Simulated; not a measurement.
# Bands by layer and vacuum level of the (110) face of NaBi (8-atom slab), part 4 of 4

Wanted: the bands by layer, the work function or ionisation potential, and valence spectra of the (110) face of NaBi (8-atom slab). Spin–orbit coupling is left out of the bands unless a step names it.

DFT, LDA, plane-wave PAW, default files, scalar-relativistic.

So far, work function, upper face (eV): step 3 (relaxation) 3.40; step 4 (bands by layer) 3.34; step 5 (before relaxation) 3.85.

### 6. Other settings

This step: DFT, LDA, plane-wave PAW, default files, scalar-relativistic; changed: scf.eigensolver.kind = "davidson", basis.precision = "f64", kpoints.mp_grid.grid = [10, 10, 1], scf.convergence.dr2_threshold = 1e-05.

Other settings are tried.

Contents of input.yaml:

```yaml
crystal:
  lattice:
    - [4.86713862, 0.0, 0.0]
    - [0.0, 4.815685142, 0.0]
    - [0.0, 0.0, 23.2235277131]
  atoms:
    - { symbol: Na, position: [0.5, 0.5, 0.6564933757] }
    - { symbol: Bi, position: [1.0, 0.0, 0.6396734485] }
    - { symbol: Na, position: [0.5, 0.0, 0.551840586] }
    - { symbol: Bi, position: [1.0, 0.5, 0.551840586] }
    - { symbol: Na, position: [0.5, 0.5, 0.448159414] }
    - { symbol: Bi, position: [1.0, 0.0, 0.448159414] }
    - { symbol: Na, position: [0.5, 0.0, 0.3435066243] }
    - { symbol: Bi, position: [1.0, 0.5, 0.3603265515] }
kpoints:
  mp_grid: { grid: [10, 10, 1] }
scf:
  occupations: { method: fermi_dirac, width: 0.05 }
  n_extra_bands: 14
  eigensolver: { kind: davidson }
  convergence: { dr2_threshold: 1.0e-05 }
hamiltonian:
  xc: lda
  pseudopotentials: { kind: paw }
output:
  forces: true
  write_potential: true
  volumetric_format: []
  dos:
    projected: true
    de: 0.05
    e_range: [-30, 12]
    method: { smearing: { sigma: 0.15, scheme: gaussian } }
basis:
  precision: f64
```

Command:

```console
$ dft run input.yaml --threads 4 --pin off --max-ram 12288MiB --backend cpu --events-out ev --progress --plain --runs-dir out
```

Numbers of over 12 decimals in the logs are rounded to 6 here.

Output:

```text
Warning: scf.convergence.dr2_threshold = 1e-5 eV is looser than this run's default, which is 1e-7 eV or tighter. The error in the forces grows as the threshold's square root, so leave the key out unless less accurate forces are enough
[...]
Crystal: 8 atoms, lattice volume = 544.327 Å³
Basis set: ecut = 420 eV, 10609 PW (Γ)
Bands: 62, of which v1, the nominal top of the filled ones, is band 48 counted from 1 (47 counted from 0)
Symmetry: 8 space group operations
[...]
k-points: 36 of 100
[...]
SCF iter   1: F=—  HF=-54211.456407 eV  |F-HF|=—  |Δ(HF+E_count)|=         —  Δρ=3.94e-3  dr2=9.45e-2  ethr=1.77e-3  ⟨swp⟩=17.4  Hψ=11069  notcnv=3
[...]
SCF iter   6: F=-54211.426753 eV  HF=-54211.426753 eV  |F-HF|=1.53e-7  |Δ(HF+E_count)|=   7.60e-7  Δρ=1.03e-5  dr2=1.12e-6  ethr=8.17e-9  ⟨swp⟩=3.9  Hψ=5756  notcnv=0  defer=4
the search or the solves at the SCF's close seem to have found levels that the self-consistency loop had missed (the run counts 1). By its estimate they hold under 1e-12 electrons; where the run keeps them, the occupations were computed again with them
SCF 1 converged in 6 iterations: F = -54211.426753 eV  dr2 = 1.12e-6
  Residual-converged pass: ⟨swp⟩=9.1  Hψ=12878  notcnv=0  max |occ|·‖R‖ = 9.6e-9 eV (tolerance 1.0e-8 eV)  dr2=1.15e-6  dr2_onsite=3.06e-8  max |Δocc| = 7.7e-9
[...]
SCF converged after 6 iterations
Free energy (F): -54211.426753 eV
[...]
Internal energy: -54211.393950 eV  (E = F + TS)
E sigma→0 (E₀):  -54211.410352 eV
Entropy (-TS):   -0.032803 eV (-4.100 meV/atom)
Fermi energy:    1.188963 eV
[...]
--- Forces (eV/Å), atoms counted from 1 ---
  atom   1  Na     0.00000000     0.00000000    -0.01074496
  atom   2  Bi     0.00000000     0.00000000    -0.12348412
  atom   3  Na     0.00000000     0.00000000    -0.09813843
  atom   4  Bi     0.00000000     0.00000000     0.40935406
  atom   5  Na     0.00000000     0.00000000     0.09813843
  atom   6  Bi     0.00000000     0.00000000    -0.40935406
  atom   7  Na     0.00000000     0.00000000     0.01074496
  atom   8  Bi     0.00000000     0.00000000     0.12348412
  max |Σ_I F_I| component: 5.55e-17 eV/Å
--- Band table (eV; the first three rows and the last of 36) ---
  k-point 0: bands = [... 44 lower, -0.4431, -0.1438, 0.2044, 1.4857, 1.5300, 1.6807, 1.7736, 2.5284, ... 10 higher]
  k-point 1: bands = [... 44 lower, -0.2738, -0.0972, 0.8339, 0.8663, 1.4731, 1.6867, 2.4055, 2.5012, ... 10 higher]
  k-point 2: bands = [... 44 lower, -0.3870, 0.0390, 1.1179, 1.3903, 1.4234, 2.0567, 2.0624, 2.6650, ... 10 higher]
  k-point 35: bands = [... 44 lower, -0.8993, -0.8993, -0.7516, -0.7516, 2.2004, 2.2004, 2.8293, 2.8293, ... 10 higher]
```

Wall time 21 s (4 threads of Intel Xeon Platinum 8488C (Sapphire Rapids), shared host); peak memory 1.4 GiB; 80 s of CPU time.

Residual by cycle:

cycle, log10 residual and a bar from the least value:
```
        1       -1.0 ##############################
        2       -1.7 ##########################
        3       -2.9 ###################
        4       -4.0 ############
        5       -5.1 #####
        6       -6.0
```

The setting was moved on purpose (scf.eigensolver.kind = "davidson", basis.precision = "f64", kpoints.mp_grid.grid = [10, 10, 1] and scf.convergence.dr2_threshold = 1e-05), yet the run converged, and its energy lies within 1 meV an atom of the base run's, at the same geometry.

Side by side:

```tsv
quantity	this run	sound run	difference
free energy (eV)	-54211.43	-54211.43	0.00760
energy at zero smearing (eV)	-54211.41	-54211.42	0.00919
smearing term TS (eV)	0.032803	0.029610	0.00319
Fermi energy (eV)	1.1890	1.2466	-0.0576
gap by band count (eV)	-0.75510	-0.76528	0.0102
DOS at the Fermi level (states/eV/cell)	3.931	3.6478	0.283
work function, upper face (eV)	3.3996	3.3355	0.0641
work function, lower face (eV)	3.3996	3.3355	0.0641
```

One result that differs is the work function, upper face, 3.40 eV against 3.34 eV.

### 7. What came out

```json
{
 "work function": "3.34 eV",
 "states held at the top": "2.83 eV at X (46 % on each face)"
}
```

**Reading.** The Fermi level of the (110) face of NaBi (8-atom slab) lies 3.34 eV below the vacuum. 1 level of weight over 0.3 between −3.0 and 3.0 eV at the labelled points keeps to the outer layers (over 36 % in the top region, under 6 % in the middle), as surface states do (in so thin a slab a quantum-well level with a node in the middle can look the same); it lies at 2.83 eV (X), an empty state that only inverse or two-photon photoemission would see. At 21.2 eV the valence spectrum has its highest listed peak within 10.8 eV at 1.6 eV (Bi 6p). At 1486.7 eV the valence spectrum has its highest listed peaks within 13 eV at 1.6 eV (Bi 6p), 10.2 eV (Bi 6s) and 11.2 eV (Bi 6s), and the deeper Bi 5d line at 22.6 eV is higher still (without the spin–orbit splitting that a measurement shows). The shell named is the one with most of the intensity, cross sections included, not always the one with most states there. With the starting positions, the work function moves from 3.34 to 3.85 eV. The structure comes from a computed Materials Project entry, not from a measurement. Semilocal functionals put filled localised shells such as Bi 5d too near the top of the filled states. Small or evenly spaced maxima in the DOS and spectra can be ripples of the k-mesh or the slab's few quantum-well levels. Spin–orbit coupling is left out, which matters for the heavy atoms here. The slab's own atoms span 7.3 Å, so bulk bands appear as a few quantum-well levels, and states of the two faces can mix.

[Logs are printed without paths, hosts, clocks, repeated set-up lines and the standing remarks that a program may print on its own settings, such as how far it seeks lower states.]

[Hosts, paths, dates, database ids (printed as entryN), source tags and the programs' standing remarks are cut or masked in the printed files.]

[Maps of the electrostatic potential energy from the program leave out the sawtooth potential of an applied field or a dipole correction, so their vacuum need not be flat; work functions include it.]
